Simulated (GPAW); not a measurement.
Planning a run of GPAW 26.7.0 on NaCl (Fm-3m). The input:

```python
import json
import numpy as np
from gpaw.mpi import world
from gpaw.response.g0w0 import G0W0

gw = G0W0('full.gpw',
    filename='gw',
    kpts=[0],
    bands=(5, 9),
    ecut=210,
    nbands=306,
    integrate_gamma='WS',
    ppa=True)
gw.calculate()
res = {mode: {k: v for k, v in r.items() if k != 'sigma_eskwn'}
       for mode, r in gw.all_results.items()}

if world.rank == 0:
    with open('result.json', 'w') as f:
        json.dump(res, f, default=lambda x: x.tolist())
```

The database entry behind the starting cell differs from later determinations by our own check (an axis about 0.4 % short against later determinations), so it need not match the best structure at ambient conditions.

```sh
mpirun -n 4 gpaw python run.py
```

The stored states that it reads are on a 4×4×4 mesh. The structure is cubic, space group Fm-3m (No. 225). Conventional cell: a = 5.620 Å, b = 5.620 Å, c = 5.620 Å, α = 90.00°, β = 90.00°, γ = 90.00°. Nearest to Na lie 6 Cl at 2.81 Å. Nearest to Cl lie 6 Na at 2.81 Å. Farther neighbours and most contacts between anions are not listed.

Q: Estimate wall time and host memory on 4 MPI ranks of Intel Xeon Platinum 8375C at 2.90GHz (Ice Lake), shared host.

It took 2.4 min; on shared hardware allow 71 s to 4.8 min. Peak host memory was 1.2 GiB.

The screening grows as filled bands × empty bands × pairs of k points, times the square of the screening basis for the matrix.

[Paths, hosts, dates, memory and timing lines, banners, echoed tables and standing remarks are left out of the program output.]

[Logs are printed without paths, hosts, clocks, repeated set-up lines and the standing remarks that a program may print on its own settings, such as how far it seeks lower states.]

[Runs of the session that timed out or met a known fault of the program may be left out.]

[Hosts, paths, dates, database ids (printed as entryN), source tags and the programs' standing remarks are cut or masked in the printed files.]
